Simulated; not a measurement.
**Magnetic state of CuPd (Skaergaardite) from several starts**

Aim: find out whether CuPd (Skaergaardite) carries moments, and which collinear order costs least.

Method: PBE; plane-wave spin-polarised DFT, collinear, PAW, self-consistent single point; PAW set soft_1.

The database entry behind the starting cell differs from later determinations by our own check (about 0.35 % long), so it need not match the best structure at ambient conditions.

## Step 1: The structure

It takes space group Pm-3m (No. 221, cubic). The conventional cell has a = 2.988 Å, b = 2.988 Å, c = 2.988 Å, α = 90.00°, β = 90.00°, γ = 90.00°. Cu has 8 Pd at 2.59 Å nearest. Pd has 8 Cu at 2.59 Å nearest. Farther neighbours are not listed.

## Step 2: Order 1, typed as ferro ++

A self-consistent run from these starting moments shows which magnetic state they lead to.

All moments start parallel, the simplest order.

input.yaml reads:

```yaml
crystal:
  lattice:
    - [2.988, 0.0, 0.0]
    - [0.0, 2.988, 0.0]
    - [0.0, 0.0, 2.988]
  atoms:
    - { symbol: Cu, position: [0.0, 0.0, 0.0], spin: 0.5 }
    - { symbol: Pd, position: [0.5, 0.5, 0.5], spin: 0.6 }
magnetization:
  spin_polarized: true
kpoints:
  mp_grid: { grid: [10, 10, 10] }
hamiltonian:
  xc: pbe
  pseudopotentials: { kind: paw, paw: { folder: soft_1 } }
scf:
  occupations: { method: fermi_dirac, width: 0.05 }
  lower_state_search: "off"
checkpoint:
  write: ground.run
  compress: false
  write_wavefunctions: false
  write_every: 100000
output:
  write_density: true
  write_potential: true
  elf: true
  volumetric_format: npy
```

Started as:

```console
$ dft run input.yaml --threads 4 --pin off --max-ram 8192MiB --backend cpu --events-out ev --progress --plain --runs-dir out
```

Numbers of over 12 decimals in the logs are rounded to 6 here.

What it wrote:

```text
Engine: dft, aarch64-unknown-linux-gnu
Pseudopotentials: kind: paw
Pseudopotential: Cu, paw, valence charge 19, recommended cutoff 420 eV (normal), soft_1/Cu.paw
Pseudopotential: Pd, paw, valence charge 18, recommended cutoff 420 eV (normal), soft_1/Pd.paw
Functional definition: PBE
  parameter kappa = 0.804
  parameter beta = 0.066725
  exchange = pbe_x(kappa = kappa, mu = beta*pi^2/3)
  correlation = pbe_c(beta = beta)
Crystal: 2 atoms, lattice volume = 26.677 Å³
Basis set: ecut = 420 eV, 485 PW (Γ)
Bands: 24, of which v1, the nominal top of the filled ones, is band 19 counted from 1 (18 counted from 0)
Symmetry: 48 space group operations
Space group: Pm-3m (ITA 221), of the structure as read, at distance tolerance 3.0e-5 Å
Magnetic group: BNS 221.92 (UNI 1594), of the structure as read, at distance tolerance 3.0e-5 Å
k-points: 56 of 1000
Non-local potential: Cu, projectors of the file, l = 0: 3, l = 1: 2, l = 2: 3, l = 3: 1
Non-local potential: Pd, projectors of the file, l = 0: 2, l = 1: 2, l = 2: 2, l = 3: 1
PAW form: soft (Blöchl's): semilocal exchange-correlation on the pseudo side does not see the compensation charge
PAW one-centre angular grid: Cu, 590 points (default); XC on 64 Gauss nodes
PAW one-centre angular grid: Pd, 590 points (default); XC on 64 Gauss nodes
Initial density: superposition of atomic densities (chi_scale 0.1, normalization cell)
Starting moments: Σ|m| = 1.1 μB on 2 of 2 sites
Initial wavefunctions: pseudopotential atomic-orbital guess
Functional: x = pbe(κ = 0.804, μ = 0.219515), c = pbe(β = 0.066725)
SCF iter   1: F=—  HF=-13600.094322 eV  |F-HF|=—  |Δ(HF+E_count)|=         —  Δρ=1.24e-1 (↑1.24e-1 ↓6.45e-2)  dr2=8.42e0  dr2_m=3.99e-1  M=0.349 μB ∫|m|=0.413 μB  β_m=0.30  ethr=3.10e-3  ⟨swp⟩=4.7  Hψ=9997  notcnv=0
preconditioner: auto → none  [metal: Δε(μ)=0.007 eV  Ē_g=11.300 eV  σ=0.050 eV  W_gap=0.04  n_scr=6 (ndim 8)  ℏωp=32.9 eV  f_vac=0.000  D(μ)=2.29/eV (n_scr^D=26)  sad-step TF]
SCF iter   2: F=—  HF=-13598.749943 eV  |F-HF|=—  |Δ(HF+E_count)|=    1.34e0  Δρ=6.85e-2 (↑6.85e-2 ↓3.14e-2)  dr2=2.20e0  dr2_m=2.20e-1  M=0.311 μB ∫|m|=0.353 μB  β_m=0.30  ethr=3.10e-3  ⟨swp⟩=2.2  Hψ=5226  notcnv=0  defer=101
SCF iter   3: F=—  HF=-13598.329771 eV  |F-HF|=—  |Δ(HF+E_count)|=   4.20e-1  Δρ=3.89e-2 (↑3.89e-2 ↓2.81e-2)  dr2=3.61e-1  dr2_m=1.61e-1  M=0.178 μB ∫|m|=0.235 μB  β_m=0.30  ethr=3.10e-3  ⟨swp⟩=2.2  Hψ=4504  notcnv=0  defer=103
SCF iter   4: F=—  HF=-13598.307012 eV  |F-HF|=—  |Δ(HF+E_count)|=   2.28e-2  Δρ=2.48e-2 (↑2.21e-2 ↓2.48e-2)  dr2=5.09e-2  dr2_m=1.11e-1  M=0.141 μB ∫|m|=0.192 μB  β_m=0.30  ethr=9.77e-4  ⟨swp⟩=2.0  Hψ=3746  notcnv=0  defer=117
SCF iter   5: F=—  HF=-13598.304567 eV  |F-HF|=—  |Δ(HF+E_count)|=   2.45e-3  Δρ=1.99e-2 (↑1.52e-2 ↓1.99e-2)  dr2=1.87e-2  dr2_m=7.08e-2  M=0.111 μB ∫|m|=0.157 μB  β_m=0.30  ethr=1.38e-4  ⟨swp⟩=2.0  Hψ=5279  notcnv=0  defer=118
SCF iter   6: F=—  HF=-13598.311545 eV  |F-HF|=—  |Δ(HF+E_count)|=   6.98e-3  Δρ=1.70e-2 (↑1.07e-2 ↓1.70e-2)  dr2=1.12e-2  dr2_m=4.51e-2  M=0.086 μB ∫|m|=0.127 μB  β_m=0.30  ethr=5.05e-5  ⟨swp⟩=1.2  Hψ=2678  notcnv=0  defer=118
SCF iter   7: F=—  HF=-13598.316793 eV  |F-HF|=—  |Δ(HF+E_count)|=   5.25e-3  Δρ=1.12e-2 (↑1.01e-2 ↓1.12e-2)  dr2=2.17e-4  dr2_m=2.77e-2  M=0.071 μB ∫|m|=0.106 μB  β_m=0.30  ethr=3.04e-5  ⟨swp⟩=1.1  Hψ=2626  notcnv=0  defer=118
Mixer restart at iter 7: flushing history
spin-set hold released at iteration 7 (site moments contracting): the magnetisation degrees of freedom join the quasi-Newton model from the next iteration; the mixer history was flushed
SCF iter   8: F=—  HF=-13598.318883 eV  |F-HF|=—  |Δ(HF+E_count)|=   2.09e-3  Δρ=8.63e-3 (↑8.29e-3 ↓8.63e-3)  dr2=3.86e-5  dr2_m=1.75e-2  M=0.057 μB ∫|m|=0.088 μB  β_m=0.57  ethr=5.87e-7  ⟨swp⟩=2.1  Hψ=3559  notcnv=0  defer=118
SCF iter   9: F=—  HF=-13598.326099 eV  |F-HF|=—  |Δ(HF+E_count)|=   7.22e-3  Δρ=6.86e-3 (↑4.41e-3 ↓6.86e-3)  dr2=2.50e-2  dr2_m=7.25e-4  M=0.012 μB ∫|m|=0.022 μB  β_m=0.40  ethr=1.04e-7  ⟨swp⟩=3.0  Hψ=6217  notcnv=0  defer=118
SCF iter  10: F=—  HF=-13598.322607 eV  |F-HF|=—  |Δ(HF+E_count)|=   3.49e-3  Δρ=8.76e-4 (↑8.76e-4 ↓4.04e-4)  dr2=5.71e-5  dr2_m=8.91e-5  M=0.004 μB ∫|m|=0.012 μB  β_m=0.70  ethr=1.04e-7  ⟨swp⟩=3.0  Hψ=6213  notcnv=0  defer=119
SCF iter  11: F=—  HF=-13598.322689 eV  |F-HF|=—  |Δ(HF+E_count)|=   8.17e-5  Δρ=4.91e-4 (↑4.91e-4 ↓1.68e-4)  dr2=3.61e-5  dr2_m=2.15e-5  M=0.002 μB ∫|m|=0.006 μB  β_m=0.85  ethr=1.04e-7  ⟨swp⟩=2.2  Hψ=3998  notcnv=0  defer=119
SCF iter  12: F=—  HF=-13598.322709 eV  |F-HF|=—  |Δ(HF+E_count)|=   1.95e-5  Δρ=1.16e-4 (↑1.12e-4 ↓1.16e-4)  dr2=1.27e-5  dr2_m=7.94e-8  M=0.000 μB ∫|m|=0.000 μB  β_m=0.61  ethr=9.75e-8  ⟨swp⟩=2.1  Hψ=3814  notcnv=0  defer=119
SCF iter  13: F=—  HF=-13598.322706 eV  |F-HF|=—  |Δ(HF+E_count)|=   3.21e-6  Δρ=2.91e-5 (↑2.21e-5 ↓2.91e-5)  dr2=2.21e-7  dr2_m=6.98e-8  M=-0.000 μB ∫|m|=0.000 μB  β_m=0.72  ethr=3.44e-8  ⟨swp⟩=2.0  Hψ=3664  notcnv=0  defer=119
iter 14 did not close the SCF: its close was put off for a magnetic moment that had not settled (scf_convergence_deferred on its scf_iter line)
SCF iter  14: F=-13598.322706 eV  HF=-13598.322706 eV  |F-HF|=2.62e-10  |Δ(HF+E_count)|=   2.12e-8  Δρ=3.39e-6 (↑1.85e-6 ↓3.39e-6)  dr2=1.18e-9  dr2_m=1.35e-9  M=-0.000 μB ∫|m|=0.000 μB  β_m=0.86  ethr=2.70e-10  ⟨swp⟩=6.1  Hψ=6979  notcnv=0
SCF iter  15: F=-13598.322706 eV  HF=-13598.322706 eV  |F-HF|=5.46e-12  |Δ(HF+E_count)|=   1.25e-9  Δρ=3.96e-7 (↑3.41e-7 ↓3.96e-7)  dr2=3.12e-11  dr2_m=2.35e-11  M=-0.000 μB ∫|m|=0.000 μB  ethr=3.18e-12  ⟨swp⟩=1.0  Hψ=6843  notcnv=0
WARN: the starting moments were not kept: the SCF closed with an absolute magnetisation of 4.2e-6 μB, where they sum to 1.1 μB in size (2 sites). That is at most 0.1 of that sum. Measured as dr2_m measures the in/out step, that magnetisation stands 1.1e-11 eV from none, at or under the dr2_threshold of 1.0e-7 eV: it is no larger than a step whose dr2_m would equal this threshold. The system may hold no moment; this S [...]
SCF 1 converged in 15 iterations: F = -13598.322706 eV  dr2 = 3.12e-11
  greatest PAW one-centre occupation: 1.000 electrons in one spin orbital (limit 2), on the Cu atom at site 0 (counted from 0), in its partial waves of l = 0
SCF converged after 15 iterations
Magnetization: -0.0000 μB (18.5000 up, 18.5000 down)
Absolute magnetization: 0.0000 μB (∫|ρ↑−ρ↓|, with the PAW one-centre terms)
Spin contamination: 0.0000 ħ² per cell (⟨S²⟩ above its minimum at these occupations)
Per-site moments (μB) at R_I (Å): [(-1.7131812201561944e-6, 1.067420), (-1.69918460081266e-6, 1.067420)]
Free energy (F): -13598.322706 eV
Harris-Foulkes:  -13598.322706 eV  (|F-HF|=5.46e-12)
Internal energy: -13598.312673 eV  (E = F + TS)
E sigma→0 (E₀):  -13598.317689 eV
Entropy (-TS):   -0.010032 eV (-5.016 meV/atom)
Fermi energy:    17.715504 eV
--- Per-component energies (eV) ---
  E_band       = -496.333191
  E_kinetic    = 711.006288
  E_local      = -6430.121555  (includes V_loc(G=0)·N_el)
  E_nonlocal   = 1263.418898
  E_hartree    = 2697.606601
  E_xc         = -207.517882
  E_vxc        = -264.284389  (∫ρ·V_xc dr)
  E_paw        = -5627.858929  (= ΣΔE_a)
  E_vpaw       = -1171.567260  (= ΣTr[D̂ρ^β])
  E_aug_tail   = 0.001190  (compensation charges beyond the density's cutoff)
  E_ewald      = -6004.847285
  E_smearing   = -0.010032  (= −TS)
  E_closure    = -0.000000  (closes the sum)
  Σ components = -13598.322706   (vs F -13598.322706, Δ=0.00e0)
--- Band table (eV; the first three rows and the last of 112) ---
  k-point 0 ↑: bands = [... 15 lower, 16.5953, 17.5651, 17.5651, 17.5651, 26.6398, 26.6398, 26.6398, 33.6643, ... 1 higher]
  k-point 1 ↑: bands = [... 15 lower, 16.6266, 17.3905, 17.3905, 17.5101, 25.5139, 27.0300, 27.0300, 33.5284, ... 1 higher]
  k-point 2 ↑: bands = [... 15 lower, 16.7141, 16.9625, 16.9625, 17.3521, 23.3495, 28.0996, 28.0996, 33.1729, ... 1 higher]
  k-point 55 ↓: bands = [... 15 lower, 16.4742, 17.4868, 17.4868, 24.0543, 25.6403, 25.6403, 25.6403, 26.9837, ... 1 higher]
```

Elapsed: 1.4 s, on 4 threads of Arm Neoverse V2, shared host; peak memory 0.31 GiB; 4.7 s of CPU time.

The site moment vanishes on all atoms.

The run ends non-magnetic by the rule used here (no moment over 0.15 μB; the largest is 0.000).

Valence density in the ac plane at fractional y = 0.000, with atoms of Cu within 0.2 Å of it. It is the smooth field of the valence electrons, not physical close to the nuclei.

Ten steps, logarithmic in the rise over the least value, from '_' (0 e/Å³) to '@' (80 e/Å³):
```
@@%%++--..____________..--++%%
**++==::________________::==++
----::..________________..::--
....________________________..
______________________________
______________________________
______________________________
______________________________
______________________________
______________________________
....________________________..
----::..________________..::--
**++==::________________::==++
@@%%++--..____________..--++%%
@@@@**--..____________..--**@@
```
Columns run along a (3.0 Å), rows up along c (3.0 Å). Atoms in or near the plane, at fractional coordinates: Cu at (0.00, 0.00).

ELF in the ac plane at fractional y = 0.000, with atoms of Cu within 0.2 Å of it. It is the smooth field of the valence electrons, not physical close to the nuclei.

Ten even steps from '_' (0.15) to '@' (0.89):
```
##==..____________________..==
....________________________..
______________________________
______________________________
______________________________
______________________________
______________________________
______________________________
______________________________
______________________________
______________________________
______________________________
....________________________..
##==..____________________..==
@@##..____________________..##
```
Columns run along a (3.0 Å), rows up along c (3.0 Å). Atoms in or near the plane, at fractional coordinates: Cu at (0.00, 0.00).

## Step 3: Start 2: antiferro q=(0,0,1/2) +−+−

Wavevectors q are in fractions of the reciprocal vectors of the first cell as typed.

Opposed moments come next; the k mesh has the same density, so that energies compare.

This order needs a doubled cell of 4 atoms.

input.yaml, the sections that differ from step 2:

```yaml
crystal:
  lattice:
    - [2.988, 0.0, 0.0]
    - [0.0, 2.988, 0.0]
    - [0.0, 0.0, 5.976]
  atoms:
    - { symbol: Cu, position: [0.0, 0.0, 0.0], spin: 0.5 }
    - { symbol: Cu, position: [0.0, 0.0, 0.5], spin: -0.5 }
    - { symbol: Pd, position: [0.5, 0.5, 0.25], spin: 0.6 }
    - { symbol: Pd, position: [0.5, 0.5, 0.75], spin: -0.6 }
kpoints:
  mp_grid: { grid: [10, 10, 5] }
# magnetization, hamiltonian, scf, checkpoint: as in step 2
# output: removed
```

What it wrote:

```text
[...]
Crystal: 4 atoms, lattice volume = 53.355 Å³
Basis set: ecut = 420 eV, 983 PW (Γ)
Bands: 46, of which v1, the nominal top of the filled ones, is band 37 counted from 1 (36 counted from 0)
Symmetry: 8 space group operations
[...]
k-points: 63 of 500 (time reversal used)
[...]
Starting moments: Σ|m| = 2.2 μB on 4 of 4 sites
Starting magnetic order: antiferromagnet; a translation exchanges its spin sublattices: spin-degenerate at every k-point
[...]
SCF iter   1: F=—  HF=-27200.151120 eV  |F-HF|=—  |Δ(HF+E_count)|=         —  Δρ=1.01e-1 (↑1.01e-1 ↓1.01e-1)  dr2=1.69e1  dr2_m=1.01e0  M=0.000 μB ∫|m|=0.616 μB  β_m=0.30  ethr=3.10e-3  ⟨swp⟩=4.8  Hψ=9300  notcnv=0  defer=18
[...]
spin=Collinear: Kerker preconditioning applied to the charge; magnetization (m = ρ↑ − ρ↓) channel mixes plain (no charge-response kernel on spin).
SCF iter   2: F=—  HF=-27197.472297 eV  |F-HF|=—  |Δ(HF+E_count)|=    2.68e0  Δρ=5.60e-2 (↑5.60e-2 ↓5.60e-2)  dr2=4.25e0  dr2_m=6.11e-1  M=0.000 μB ∫|m|=0.458 μB  β_m=0.30  ethr=3.10e-3  ⟨swp⟩=2.0  Hψ=5046  notcnv=0  defer=157
[...]
SCF iter  16: F=-27196.645411 eV  HF=-27196.645411 eV  |F-HF|=5.46e-11  |Δ(HF+E_count)|=  5.20e-10  Δρ=1.85e-7 (↑1.85e-7 ↓1.85e-7)  dr2=7.76e-11  dr2_m=8.07e-13  M=0.000 μB ∫|m|=0.000 μB  ethr=1.00e-12  ⟨swp⟩=1.0  Hψ=7038  notcnv=0
[...]
SCF 1 converged in 16 iterations: F = -27196.645411 eV  dr2 = 7.76e-11
[...]
SCF converged after 16 iterations
Magnetization: 0.0000 μB (37.0000 up, 37.0000 down)
Absolute magnetization: 0.0000 μB (∫|ρ↑−ρ↓|, with the PAW one-centre terms)
[...]
Per-site moments (μB) at R_I (Å): [(-7.560181802485304e-8, 1.067420), (7.560181802485301e-8, 1.067420), (9.868299242338483e-8, 1.067420), (-9.86829924233848e-8, 1.067420)]
Free energy (F): -27196.645411 eV
[...]
Internal energy: -27196.625346 eV  (E = F + TS)
E sigma→0 (E₀):  -27196.635379 eV
Entropy (-TS):   -0.020065 eV (-5.016 meV/atom)
Fermi energy:    17.715503 eV
[...]
```

It took 4.3 s on 4 threads; peak memory 0.43 GiB.

The site moment vanishes on all atoms.

The run ends non-magnetic by the rule used here (no moment over 0.15 μB; the largest is 0.000).

## Step 4: Start 3: antiferro q=(1/2,1/2,1/2) +−+−

The density is converged from the given moments; the state reached depends on that start.

This order needs a doubled cell of 4 atoms.

This run holds the same structure in another cell (a 2.988 → 5.976 Å, b 2.988 → 4.226 Å, c 5.976 → 4.226 Å, α 90.0 → 60.0°, β 90.0 → 45.0°, γ 90.0 → 45.0°).

input.yaml, the sections that differ from step 3:

```yaml
crystal:
  lattice:
    - [5.976, 0.0, 0.0]
    - [2.988, 2.988, 0.0]
    - [2.988, 0.0, 2.988]
  atoms:
    - { symbol: Cu, position: [0.0, 0.0, 0.0], spin: 0.5 }
    - { symbol: Cu, position: [0.5, 0.0, 0.0], spin: -0.5 }
    - { symbol: Pd, position: [0.75, 0.5, 0.5], spin: 0.6 }
    - { symbol: Pd, position: [0.25, 0.5, 0.5], spin: -0.6 }
kpoints:
  mp_grid: { grid: [5, 10, 10] }
# magnetization, hamiltonian, scf, checkpoint: as in step 3
```

What it wrote:

```text
[...]
Crystal: 4 atoms, lattice volume = 53.355 Å³
Basis set: ecut = 420 eV, 1037 PW (Γ)
Bands: 46, of which v1, the nominal top of the filled ones, is band 37 counted from 1 (36 counted from 0)
Symmetry: 24 space group operations
[...]
k-points: 28 of 500 (time reversal used)
[...]
Starting moments: Σ|m| = 2.2 μB on 4 of 4 sites
[...]
Per-site moments (μB) at R_I (Å): [(-2.999246440726469e-9, 1.067420), (2.9992464407264915e-9, 1.067420), (-3.121326003984402e-7, 1.067420), (3.1213260039844026e-7, 1.067420)]
Free energy (F): -27196.645421 eV
[...]
Internal energy: -27196.625356 eV  (E = F + TS)
E sigma→0 (E₀):  -27196.635389 eV
Entropy (-TS):   -0.020065 eV (-5.016 meV/atom)
Fermi energy:    17.715501 eV
[...]
[key lines of the parts left out:]
SCF converged after 16 iterations
Magnetization: 0.0000 μB (37.0000 up, 37.0000 down)
```

Wall time 2.4 s (4 threads); peak memory 0.37 GiB.

The site moment vanishes on all atoms.

The run ends non-magnetic by the rule used here (no moment over 0.15 μB; the largest is 0.000).

## Step 5: Run 4 (antiferro q=(0,1/2,1/2) +−+−)

This order needs a doubled cell of 4 atoms.

This run holds the same structure in another cell (a 5.976 → 2.988 Å, b 4.226 → 5.976 Å, α 60.0 → 45.0°, β 45.0 → 90.0°, γ 45.0 → 90.0°).

input.yaml, the sections that differ from step 4:

```yaml
crystal:
  lattice:
    - [2.988, 0.0, 0.0]
    - [0.0, 5.976, 0.0]
    - [0.0, 2.988, 2.988]
  atoms:
    - { symbol: Cu, position: [0.0, 0.0, 0.0], spin: 0.5 }
    - { symbol: Cu, position: [0.0, 0.5, 0.0], spin: -0.5 }
    - { symbol: Pd, position: [0.5, 0.0, 0.5], spin: 0.6 }
    - { symbol: Pd, position: [0.5, 0.5, 0.5], spin: -0.6 }
kpoints:
  mp_grid: { grid: [10, 5, 10] }
# magnetization, hamiltonian, scf, checkpoint: as in step 4
```

What it wrote:

```text
[...]
Crystal: 4 atoms, lattice volume = 53.355 Å³
Basis set: ecut = 420 eV, 1021 PW (Γ)
Bands: 46, of which v1, the nominal top of the filled ones, is band 37 counted from 1 (36 counted from 0)
Symmetry: 8 space group operations
[...]
k-points: 108 of 500
[...]
Starting moments: Σ|m| = 2.2 μB on 4 of 4 sites
[...]
Per-site moments (μB) at R_I (Å): [(1.306752921502392e-7, 1.067420), (-1.306752921502392e-7, 1.067420), (-8.620695233783055e-7, 1.067420), (8.620695233783055e-7, 1.067420)]
Free energy (F): -27196.645416 eV
[...]
Internal energy: -27196.625351 eV  (E = F + TS)
E sigma→0 (E₀):  -27196.635384 eV
Entropy (-TS):   -0.020065 eV (-5.016 meV/atom)
Fermi energy:    17.715502 eV
[...]
[key lines of the parts left out:]
SCF converged after 16 iterations
Magnetization: 0.0000 μB (37.0000 up, 37.0000 down)
```

Run time: 4.2 s. Hardware: 4 threads; peak memory 0.57 GiB; 16 s of CPU time.

The run ends non-magnetic by the rule used here (no moment over 0.15 μB; the largest is 0.000).

## Step 6: What came out

```json
{
  "lowest state found": "non-magnetic",
  "starts that kept a moment": "0 of 4"
}
```

In words: None of the 4 starts keeps a moment, so these runs find no magnetism at this level; orders in larger cells may still exist. The runs' energies spread over 0.0025 meV an atom.

To bear in mind: Only free energies at a smearing of 0.05 eV are compared; with states at the Fermi level the differences shift at zero width. Only the starts of this study were tried; further patterns, canted and longer-period orders are not in the ranking. The cell is a database entry; whether it is the phase that this substance takes at low temperature was not checked, so the results belong to this structure alone. The program's own search for lower states was off in the run that this rests on.

[Logs and program files are shortened in this print: banners, set-up blocks, solver, clock and traceback lines can be left out without a mark of their own.]

[Logs are printed without paths, hosts, clocks, repeated set-up lines and the standing remarks that a program may print on its own settings, such as how far it seeks lower states.]

[Hosts, paths, dates, database ids (printed as entryN), source tags and the programs' standing remarks are cut or masked in the printed files.]

[Where a cell is said to come from a database of computed structures, the database is the Materials Project.]
